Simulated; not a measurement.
# Grüneisen parameters and expansion of ZrS2 (P-3m1)

Aim: how the vibrations of ZrS2 shift with volume, and the expansion that follows. The starting cell is a computed one from a database.

Program: an electronic-structure code. Level of theory: DFT PBEsol, scalar-relativistic, plane waves, PAW; PAW set soft_1. Results are calculated unless marked as measured.

**1. Starting point**

It takes space group P-3m1 (No. 164, trigonal). The conventional cell has a = 3.691 Å, b = 3.691 Å, c = 6.041 Å, α = 90.00°, β = 90.00°, γ = 120.00°. Zr has 6 S at 2.57 Å nearest. S has 3 Zr at 2.57 Å nearest. Farther neighbours and most contacts between anions are not listed.

**2. A first coarse run**

Before spending time, one coarse run tells the gap and the pressure of the starting cell.

File input.yaml:

```yaml
crystal:
  lattice:
    - [3.6913825498, 0.0, 0.0]
    - [-1.8456912749, 3.1968310632, 0.0]
    - [0.0, 0.0, 6.04107701]
  atoms:
    - { symbol: Zr, position: [0.0, 0.0, 0.0] }
    - { symbol: S, position: [0.66666667, 0.33333333, 0.76209003] }
    - { symbol: S, position: [0.33333333, 0.66666667, 0.23790997] }
kpoints:
  mp_grid: { grid: [6, 6, 4] }
hamiltonian:
  xc: pbesol
  pseudopotentials: { kind: paw, paw: { folder: soft_1 }, xc_functional: pbe }
scf:
  occupations: { method: gaussian, width: 0.1 }
  lower_state_search: "off"
output:
  forces: true
  stress: true
  eigenvalues: true
```

Started as:

```console
$ dft run input.yaml --threads 18 --pin off --max-ram 92160MiB --backend cuda --events-out ev --progress --plain --runs-dir out --max-vram 78GiB
```

Numbers of over 12 decimals in the logs are rounded to 6 here.

Log:

```text
Engine: dft, aarch64-unknown-linux-gnu
Pseudopotentials: kind: paw
Pseudopotential: Zr, paw, valence charge 12, recommended cutoff 420 eV (normal), soft_1/Zr.paw
Pseudopotential: S, paw, valence charge 6, recommended cutoff 420 eV (normal), soft_1/S.paw
Functional definition: PBEsol
  exchange = pbesol_x
  correlation = pbesol_c
device memory: the entry about to start is reckoned to put 0.9 GiB on a device that reports 146.6 GiB free (of which the cap on the GPU budget leaves the run 78.0 GiB)
GPU FFT provider: cuFFT
GPU libraries: cuBLAS 13.8.1, cuFFT 12.4.0, cuSOLVER 12.3.2
GPU matrix products: emulated (plane waves: as basis.precision tells), large ones in fixed point in workspaces of 1.00 GiB
Crystal: 3 atoms, lattice volume = 71.289 Å³
Basis set: ecut = 420 eV, 1389 PW (Γ), exchange–correlation on 50×50×90 points (8 copies of the dense FFT grid, shifted against one another)
Bands: 16, of which v1, the nominal top of the filled ones, is band 12 counted from 1 (11 counted from 0)
Symmetry: 12 space group operations
Space group: P-3m1 (ITA 164), of the structure as read, at distance tolerance 4.1e-5 Å
k-points: 24 of 144
Non-local potential: Zr, projectors of the file, l = 0: 3, l = 1: 2, l = 2: 2, l = 3: 1
Non-local potential: S, projectors of the file, l = 0: 2, l = 1: 2, l = 2: 1
PAW form: soft (Blöchl's): semilocal exchange-correlation on the pseudo side does not see the compensation charge
PAW frozen core: Zr, regenerated for the run's functional, and the local potential with it (the file was generated under x = pbe(κ = 0.804, μ = 0.219515), c = pbe(β = 0.066725))
PAW frozen core: S, regenerated for the run's functional, and the local potential with it (the file was generated under x = pbe(κ = 0.804, μ = 0.219515), c = pbe(β = 0.066725))
PAW one-centre angular grid: Zr, 590 points (default); XC on 64 Gauss nodes
PAW one-centre angular grid: S, 110 points (default); XC on 64 Gauss nodes
Initial density: superposition of atomic densities (chi_scale 0.1, normalization cell, long waves kept (reshape's long-wave potential 0.07 eV rms))
Initial wavefunctions: pseudopotential atomic-orbital guess
GPU buffer pool allocated for 28125 grid points (all kernels)
GPU transforms: local potential and band sums: pruned to the plane-wave sphere, on 25×25×45
Functional: x = pbesol(κ = 0.804, μ = 0.123457), c = pbesol(β = 0.046)
SCF iter   1: F=—  HF=-5904.300440 eV  |F-HF|=—  |Δ(HF+E_count)|=         —  Δρ=4.67e-2  dr2=5.28e0  ethr=3.10e-3  ⟨swp⟩=6.1  Hψ=2363  notcnv=0
preconditioner: auto → Resta (q_TF=auto, 2.276 Å⁻¹)  ε∞=6.8  [insulator: Δε(μ)=0.640 eV  Ē_g=7.304 eV  σ=0.100 eV  W_gap=1.00  n_scr=22 (ndim 8)  ℏωp=17.6 eV  f_vac=0.005  D(μ)=0.00/eV (n_scr^D=0)  ε∞_Penn≈6.8]
SCF iter   2: F=—  HF=-5903.388335 eV  |F-HF|=—  |Δ(HF+E_count)|=   9.12e-1  Δρ=2.15e-2  dr2=1.15e0  ethr=3.10e-3  ⟨swp⟩=3.0  Hψ=803  notcnv=0
SCF iter   3: F=—  HF=-5903.142386 eV  |F-HF|=—  |Δ(HF+E_count)|=   2.46e-1  Δρ=4.74e-3  dr2=2.51e-2  ethr=3.10e-3  ⟨swp⟩=2.6  Hψ=639  notcnv=0
SCF iter   4: F=—  HF=-5903.142490 eV  |F-HF|=—  |Δ(HF+E_count)|=   1.03e-4  Δρ=1.18e-3  dr2=2.42e-3  ethr=1.04e-4  ⟨swp⟩=2.2  Hψ=741  notcnv=0
SCF iter   5: F=—  HF=-5903.143228 eV  |F-HF|=—  |Δ(HF+E_count)|=   7.38e-4  Δρ=3.97e-4  dr2=1.85e-4  ethr=1.01e-5  ⟨swp⟩=2.0  Hψ=558  notcnv=0
SCF iter   6: F=—  HF=-5903.143517 eV  |F-HF|=—  |Δ(HF+E_count)|=   2.89e-4  Δρ=9.46e-5  dr2=8.65e-6  ethr=7.72e-7  ⟨swp⟩=2.0  Hψ=570  notcnv=0
SCF iter   7: F=—  HF=-5903.143479 eV  |F-HF|=—  |Δ(HF+E_count)|=   3.75e-5  Δρ=2.06e-5  dr2=4.65e-7  ethr=3.60e-8  ⟨swp⟩=2.0  Hψ=551  notcnv=0
SCF iter   8: F=-5903.143480 eV  HF=-5903.143480 eV  |F-HF|=2.47e-8  |Δ(HF+E_count)|=   7.51e-7  Δρ=4.49e-6  dr2=1.87e-8  ethr=4.17e-10  ⟨swp⟩=8.1  Hψ=2105  notcnv=0
SCF 1 converged in 8 iterations: F = -5903.143480 eV  dr2 = 1.87e-8
  greatest PAW one-centre occupation: 0.995 electrons in one spin orbital (limit 2), on the Zr atom at site 0 (counted from 0), in its partial waves of l = 0
SCF converged after 8 iterations
Free energy (F): -5903.143480 eV
Harris-Foulkes:  -5903.143480 eV  (|F-HF|=2.47e-8)
Internal energy: -5903.143480 eV  (E = F + TS)
E sigma→0 (E₀):  -5903.143480 eV
Fermi energy:    6.813949 eV
--- Per-component energies (eV) ---
  E_band       = -180.521372
  E_kinetic    = 525.072362
  E_local      = -1373.027439  (includes V_loc(G=0)·N_el)
  E_nonlocal   = 143.491000
  E_hartree    = 492.607176
  E_xc         = -329.537946
  E_vxc        = -347.252851  (∫ρ·V_xc dr)
  E_paw        = -4093.754948  (= ΣΔE_a)
  E_vpaw       = -114.018894  (= ΣTr[D̂ρ^β])
  E_aug_tail   = -0.000024  (compensation charges beyond the density's cutoff)
  E_ewald      = -1268.283280
  E_core_change = 0.289620  (= ΣΔE_core)
  E_smearing   = -0.000000  (= −TS)
  E_closure    = -0.000000  (closes the sum)
  Σ components = -5903.143480   (vs F -5903.143480, Δ=0.00e0)
--- Forces (eV/Å), atoms counted from 1 ---
  atom   1  Zr     0.00000000    -0.00000000     0.00000000
  atom   2  S      0.00000000     0.00000000     0.15691816
  atom   3  S      0.00000000    -0.00000000    -0.15691816
  max |Σ_I F_I| component: 8.62e-27 eV/Å
--- Stress (GPa, compression-positive) ---
       -2.989976       0.000000       0.000000
        0.000000      -2.989976       0.000000
        0.000000       0.000000      -1.372589
  P = ⅓ Tr σ = -2.4508 GPa (-24.508 kbar)
--- Band table (eV; the first three rows and the last of 24) ---
  k-point 0: bands = [... 8 lower, 3.5690, 6.2728, 6.2728, 6.3048, 7.8818, 7.8818, 8.7227, 11.3462]
  k-point 1: bands = [... 8 lower, 3.5826, 5.5551, 6.2229, 6.2229, 7.8686, 7.8686, 8.9337, 11.4890]
  k-point 2: bands = [... 8 lower, 3.5965, 4.7399, 6.1741, 6.1741, 7.8551, 7.8551, 9.0412, 11.6408]
  k-point 23: bands = [... 8 lower, 3.2776, 4.4793, 4.6020, 4.6020, 8.5852, 9.2363, 9.2363, 11.8413]
```

Wall time 0.93 s (1 × NVIDIA GB200 with 18 threads of Arm Neoverse V2, shared host); peak memory 1.1 GiB; 1.7 s of CPU time.

Reading the cycles: dr2 is the Hartree energy of the density residual (eV), the measure of convergence; HF is the Harris–Foulkes estimate of the energy, which meets the free energy F at convergence.

Numbers from this step:

* pressure: -2.451 GPa
* gap on the k-mesh: 1.000 eV
* volume per atom: 23.76 Å³/atom

Force by atom:

```
atom  x (eV/Å)  y (eV/Å)  z (eV/Å)   size
 Zr1     0.000     0.000     0.000  0.000
  S2     0.000     0.000     0.157  0.157
  S3     0.000     0.000    -0.157  0.157
```

The start is under -2.5 GPa at this level and looks like an insulator or semiconductor on this mesh.

**3. Finding the static equilibrium**

Phonons are second derivatives about a minimum, so cell and atoms are relaxed first, inside the symmetry of the start.

input.yaml, the sections that differ from step 2:

```yaml
kpoints:
  mp_grid: { grid: [9, 9, 6] }
scf:
  occupations: { method: gaussian, width: 0.02 }
  lower_state_search: "off"
relax:
  adjacent_minimum: "off"
  f_tol: 0.005
  max_steps: 80
  cell: { stress_tol: 0.05 }
# crystal, hamiltonian, output: as in step 2
```

Log:

```text
[...]
Crystal: 3 atoms, lattice volume = 71.289 Å³
Basis set: ecut = 420 eV, 1389 PW (Γ), exchange–correlation on 50×50×90 points (8 copies of the dense FFT grid, shifted against one another)
Bands: 16, of which v1, the nominal top of the filled ones, is band 12 counted from 1 (11 counted from 0)
Symmetry: 12 space group operations
[...]
k-points: 62 of 486
[...]
SCF iter   1: F=—  HF=-5904.312262 eV  |F-HF|=—  |Δ(HF+E_count)|=         —  Δρ=4.68e-2  dr2=5.32e0  ethr=3.10e-3  ⟨swp⟩=6.3  Hψ=6181  notcnv=0
[...]
SCF iter   2: F=—  HF=-5903.398203 eV  |F-HF|=—  |Δ(HF+E_count)|=   9.14e-1  Δρ=2.16e-2  dr2=1.17e0  ethr=3.10e-3  ⟨swp⟩=3.0  Hψ=2098  notcnv=0
[...]
SCF iter   8: F=-5903.152375 eV  HF=-5903.152375 eV  |F-HF|=4.52e-8  |Δ(HF+E_count)|=   1.09e-6  Δρ=5.28e-6  dr2=2.60e-8  ethr=4.17e-10  ⟨swp⟩=8.2  Hψ=5479  notcnv=0
SCF 1 converged in 8 iterations: F = -5903.152375 eV  dr2 = 2.60e-8
[...]
relax step   1: F+E_penalty+E_count = -5903.15237541 eV  Δ(F+E_penalty+E_count) = +0.000e0 eV  max|allowed force component| = 1.483e-1 eV/Å  Δτ_max = 0.0000 Å  P = -2.507 GPa  Ω = 71.289 Å³  (8 SCF iters, dr2 threshold 1.00e-7 eV, accepted)
[...]
Crystal: 3 atoms, lattice volume = 66.259 Å³
Basis set: ecut = 420 eV, 1287 PW (Γ), exchange–correlation on 50×50×90 points (8 copies of the dense FFT grid, shifted against one another)
[...]
iter 1 solved again at ethr=6.91e-4 eV; its pass at ethr=3.10e-3 eV (dr2=1.66e-1 eV) is discarded
[...]
SCF iter   2: F=—  HF=-5903.164634 eV  |F-HF|=—  |Δ(HF+E_count)|=   3.22e-2  Δρ=2.85e-3  dr2=1.43e-2  ethr=6.91e-4  ⟨swp⟩=2.3  Hψ=1522  notcnv=0
[...]
SCF iter   7: F=-5903.160582 eV  HF=-5903.160582 eV  |F-HF|=4.44e-8  |Δ(HF+E_count)|=   3.52e-7  Δρ=4.65e-6  dr2=2.29e-8  ethr=1.25e-9  ⟨swp⟩=7.4  Hψ=5268  notcnv=0
SCF 2 converged in 7 iterations: F = -5903.160582 eV  dr2 = 2.29e-8
relax step   2: F+E_penalty+E_count = -5903.16058167 eV  Δ(F+E_penalty+E_count) = -8.206e-3 eV  max|allowed force component| = 1.119e-3 eV/Å  Δτ_max = 0.0550 Å  P = +1.533 GPa  Ω = 66.259 Å³  energy of the carried Pulay correction = +4.075e-4 eV  (7 SCF iters, dr2 threshold 3.00e-7 eV, accepted)
[...]
relax step   3: F+E_penalty+E_count = -5903.17577635 eV  Δ(F+E_penalty+E_count) = -1.519e-2 eV  max|allowed force component| = 7.570e-3 eV/Å  Δτ_max = 0.0226 Å  P = -0.176 GPa  Ω = 68.178 Å³  energy of the carried Pulay correction = +2.485e-4 eV  (7 SCF iters, dr2 threshold 3.00e-7 eV, accepted)
[...]
relax step   4: F+E_penalty+E_count = -5903.17635988 eV  Δ(F+E_penalty+E_count) = -5.835e-4 eV  max|allowed force component| = 1.047e-3 eV/Å  Δτ_max = 0.0085 Å  P = -0.070 GPa  Ω = 67.727 Å³  energy of the carried Pulay correction = +2.855e-4 eV  (5 SCF iters, dr2 threshold 2.32e-7 eV, accepted)
[...]
relax step   5: F+E_penalty+E_count = -5903.17673308 eV  Δ(F+E_penalty+E_count) = -3.732e-4 eV  max|allowed force component| = 1.561e-3 eV/Å  Δτ_max = 0.0155 Å  P = +0.035 GPa  Ω = 66.977 Å³  energy of the carried Pulay correction = +3.475e-4 eV  (6 SCF iters, dr2 threshold 7.46e-8 eV, accepted)
[...]
relax step   6: F+E_penalty+E_count = -5903.17674028 eV  Δ(F+E_penalty+E_count) = -7.202e-6 eV  max|allowed force component| = 1.117e-4 eV/Å  Δτ_max = 0.0022 Å  P = +0.003 GPa  Ω = 67.095 Å³  energy of the carried Pulay correction = +3.377e-4 eV  (5 SCF iters, dr2 threshold 6.67e-9 eV, accepted)
[...]
SCF iter   2: F=—  HF=-5903.176415 eV  |F-HF|=—  |Δ(HF+E_count)|=   5.22e-5  Δρ=2.30e-5  dr2=4.88e-8  ethr=8.45e-10  ⟨swp⟩=3.0  Hψ=2001  notcnv=0
[...]
SCF iter   6: F=-5903.176416 eV  HF=-5903.176416 eV  |F-HF|=9.09e-12  |Δ(HF+E_count)|=  4.18e-11  Δρ=1.33e-7  dr2=1.52e-11  ethr=1.00e-12  ⟨swp⟩=5.9  Hψ=5570  notcnv=0
SCF 7 converged in 6 iterations: F = -5903.176416 eV  dr2 = 1.52e-11
[...]
relax step   7: F+E_penalty+E_count = -5903.17641562 eV  Δ(F+E_penalty+E_count) = +3.247e-4 eV  max|allowed force component| = 5.523e-5 eV/Å  Δτ_max = 0.0000 Å  P = +0.003 GPa  Ω = 67.095 Å³  stress off target by 5.93e-3 GPa  SCF on the basis re-selected at this cell (its energy is not comparable with the rows above)  (6 SCF iters)
basis re-selected at this cell: Δ(F+E_penalty+E_count) = +3.247e-4 eV, ΔP = -0.000 GPa vs the last step (what re-selecting the basis moved, of the pressure what is left beyond the Pulay correction that the steps carried, after the strain that the cell walked since its last selection, with what the two solves' SCF thresholds leave and, on support functions, any second-order correction that the steps lacked; it is no measure of the basis error at this ecutwfc). The dense FFT grid was sized anew with the basis: this SCF ran on 25×25×40 points, the steps before it on 25×25×45, so part of this shift can come from that change (see relax.cell in the input reference). [rest of the remark cut]
SCF converged after 6 iterations
Free energy (F): -5903.176416 eV
[...]
Internal energy: -5903.176416 eV  (E = F + TS)
E sigma→0 (E₀):  -5903.176416 eV
Fermi energy:    7.587611 eV
[...]
--- Forces (eV/Å), atoms counted from 1 ---
  atom   1  Zr     0.00000000     0.00000000     0.00000000
  atom   2  S      0.00000000    -0.00000000     0.00005523
  atom   3  S      0.00000000     0.00000000    -0.00005523
  max |Σ_I F_I| component: 1.85e-17 eV/Å
--- Stress (GPa, compression-positive) ---
        0.001207       0.000000       0.000000
        0.000000       0.001207       0.000000
        0.000000       0.000000       0.005927
  P = ⅓ Tr σ = 0.0028 GPa (0.028 kbar)
--- Band table (eV; the first three rows and the last of 62) ---
  k-point 0: bands = [... 8 lower, 4.3475, 7.1084, 7.1084, 7.1639, 8.7038, 8.7038, 9.4246, 12.1124]
  k-point 1: bands = [... 8 lower, 4.3573, 6.7013, 7.0719, 7.0719, 8.6946, 8.6946, 9.6009, 12.2086]
  k-point 2: bands = [... 8 lower, 4.3774, 5.8130, 7.0004, 7.0004, 8.6757, 8.6757, 9.7974, 12.4112]
  k-point 61: bands = [... 8 lower, 4.0176, 5.0841, 5.3014, 5.3014, 9.5136, 10.0163, 10.0163, 12.8638]
--- Relaxed structure (6 steps of the walk, 6 accepted, 1 SCFs on fresh bases) ---
  F+E_penalty+E_count = -5903.17641562 eV   max|allowed force component| = 5.523e-5 eV/Å   (the final SCF, on the basis selected at the relaxed cell)
  cell:  # Å, volume = 67.0951 Å³
    - [3.628196, 0.0, 0]
    - [-1.814098, 3.142110, 0]
    - [0, 0, 5.885441]
  atoms:
    - { symbol: Zr, position: [0, 0, 0.0] }
    - { symbol: S, position: [0.666667, 0.333333, 0.753146] }
    - { symbol: S, position: [0.333333, 0.666667, 0.246854] }
```

Elapsed: 4.5 s, on 1 × NVIDIA GB200 with 18 threads; peak memory 1.1 GiB; 12 s of CPU time.

Relaxation path:

```
step  energy less that of the first step (eV)  largest force component (eV/Å)  pressure (GPa)  volume (Å³)
   1                                   0.0000                          0.1483           -2.51        71.29
   2                                  -0.0082                          0.0011            1.53        66.26
   3                                  -0.0234                          0.0076           -0.18        68.18
   4                                  -0.0240                          0.0010           -0.07        67.73
   5                                  -0.0244                          0.0016            0.03        66.98
   6                                  -0.0244                          0.0001            0.00        67.10
  7*                                  -0.0240                          0.0001            0.00        67.10
```

Relaxation steps marked * repeat the geometry before them on a plane-wave basis chosen anew for their cell, so energy and pressure can jump there.

Forces are held to the 12 operations that the run works with; a distortion that breaks them can't arise in this run.

```
conventional cell, symmetrised  before  after  change
                         a (Å)   3.691  3.628  -1.7 %
                         b (Å)   3.691  3.628  -1.7 %
                         c (Å)   6.041  5.885  -2.6 %
              volume (Å³/atom)   23.76  22.37  -5.9 %
```

The atoms that moved most (Å, as changes of fractional coordinates times the final cell):

```
atom     dx     dy      dz  length
  S2  0.000  0.000  -0.053   0.053
  S3  0.000  0.000   0.053   0.053
```

Final coordinates:

```xyz
3
Lattice="3.6282 0.0000 0.0000 -1.8141 3.1421 0.0000 0.0000 0.0000 5.8854" Properties=species:S:1:pos:R:3 pbc="T T T"
Zr    0.0000    0.0000    0.0000
S     1.8141    1.0474    4.4326
S     0.0000    2.0947    1.4528
```

This step gave:

```
pressure          : 0.002780 GPa
gap on the k-mesh : 0.8071 eV
volume per atom   : 22.37 Å³/atom
```

The relaxation ends with a largest force component of 5.5e-5 eV/Å and a pressure of 0.00 GPa.

**4. Tight relaxation**

The relaxation is repeated with tighter thresholds on force and stress, since phonons are sensitive to what is left; a change of mesh or smearing in the input moves the cell too.

input.yaml, the sections that differ from step 3:

```yaml
crystal:
  lattice:
    - [3.6281955988, 0.0, 0.0]
    - [-1.8140977994, 3.1421095585, 0.0]
    - [0.0, 0.0, 5.8854407905]
  atoms:
    - { symbol: Zr, position: [0.0, 0.0, 0.0] }
    - { symbol: S, position: [0.6666666667, 0.3333333333, 0.7531456737] }
    - { symbol: S, position: [0.3333333333, 0.6666666667, 0.2468543263] }
scf:
  occupations: { method: fixed }
  lower_state_search: "off"
relax:
  adjacent_minimum: "off"
  f_tol: 0.001
  max_steps: 60
  cell: { stress_tol: 0.01 }
# kpoints, hamiltonian, output: as in step 3
```

Log:

```text
[...]
GPU FFT provider: cuFFT
GPU libraries: cuBLAS 13.8.1, cuFFT 12.4.0, cuSOLVER 12.3.2
[...]
Crystal: 3 atoms, lattice volume = 67.095 Å³
Basis set: ecut = 420 eV, 1315 PW (Γ), exchange–correlation on 50×50×80 points (8 copies of the dense FFT grid, shifted against one another)
[...]
--- Relaxed structure (1 steps of the walk, 1 accepted, 1 SCFs on fresh bases) ---
[...]
cell:  # Å, volume = 67.0951 Å³
    - [3.628196, 0.0, 0.0]
    - [-1.814098, 3.142110, 0.0]
    - [0.0, 0.0, 5.8854407905]
  atoms:
    - { symbol: Zr, position: [0.0, 0.0, 0.0] }
    - { symbol: S, position: [0.666667, 0.333333, 0.753146] }
    - { symbol: S, position: [0.333333, 0.666667, 0.246854] }
[key lines of the parts left out:]
SCF converged after 10 iterations
Free energy (F): -5903.176416 eV
Fermi energy:    7.184085 eV
P = ⅓ Tr σ = 0.0028 GPa (0.028 kbar)
```

Elapsed: 1.8 s, on 1 × NVIDIA GB200 with 18 threads; peak memory 1 GiB; 3.9 s of CPU time.

Little changed from the start: no atom moved by 0.005 Å and no cell edge by 0.1 %.

This step gave:

- pressure: 0.002787 GPa

The residual pressure is 0.0028 GPa, small enough for phonons.

[end of part 1 of 5]

[Logs are printed without paths, hosts, clocks, repeated set-up lines and the standing remarks that a program may print on its own settings, such as how far it seeks lower states.]

[Hosts, paths, dates, database ids (printed as entryN), source tags and the programs' standing remarks are cut or masked in the printed files.]

[A step with changed settings may run another functional than the one named; its input shows which.]

[Of the runs on displaced cells, only some may be shown.]
